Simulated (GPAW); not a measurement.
Two runs on MgO (Fm-3m).

```xyz
2
Lattice="0.0000 2.0970 2.0970 2.0970 0.0000 2.0970 2.0970 2.0970 0.0000" Properties=species:S:1:pos:R:3 pbc="T T T"
Mg    0.0000    0.0000    0.0000
O     2.0970    2.0970    2.0970
```

The cell and positions are those that the Materials Project relaxed with its own functionals (PBE, PBE+U or r2SCAN), kept fixed.

The first (GPAW, one-shot HSE06 on PBE, PAW, 8×8×8 mesh, static) moved the gap on the mesh from 4.89 eV to 6.64 eV.

Q: What gap does the second give (GPAW, G0W0 on PBE, PAW, 8×8×8 mesh, 127 bands, screening to 210 eV, Godby-Needs plasmon pole)?

7.41 eV, that is +0.77 eV from the first. The hybrid holds a fixed share of exchange, while G0W0 computes the screening of this system.

These stock PAW sets were not made for GW.

In the G0W0 run levels were corrected at 1 k point alone, so a gap called «on the mesh» is the least over those, and an edge elsewhere would be missed.

Measured cost of this study's runs, whether or not they are used above (GPAW, MgO, 2 atoms, cutoff 600 eV), all on 8 MPI ranks of Intel Xeon Platinum 8259CL at 2.50GHz (Skylake/Cascade Lake), shared host:

| run | level | k-mesh | bands | screening cutoff | frequencies | wall time |
| --- | --- | --- | --- | --- | --- | --- |
| SCF | PBE | 10×10×10 | – | – | – | 9 s |
| states at fixed density | PBE | 8×8×8 | 284 | – | – | 8.4 s |
| G0W0 | PBE | 8×8×8 | 127 | 210 eV | plasmon pole | 3.8 min |
| hybrid levels | HSE06 on PBE | 8×8×8 | – | – | – | 6.7 s |

Each time is that of one step. Some steps read the files of earlier runs, which need not all be listed here.

[Paths, hosts, dates, memory and timing lines, banners, echoed tables and standing remarks are left out of the program output.]

[Logs are printed without paths, hosts, clocks, repeated set-up lines and the standing remarks that a program may print on its own settings, such as how far it seeks lower states.]

[Runs of the session that timed out or met a known fault of the program may be left out.]

[Hosts, paths, dates, database ids (printed as entryN), source tags and the programs' standing remarks are cut or masked in the printed files.]
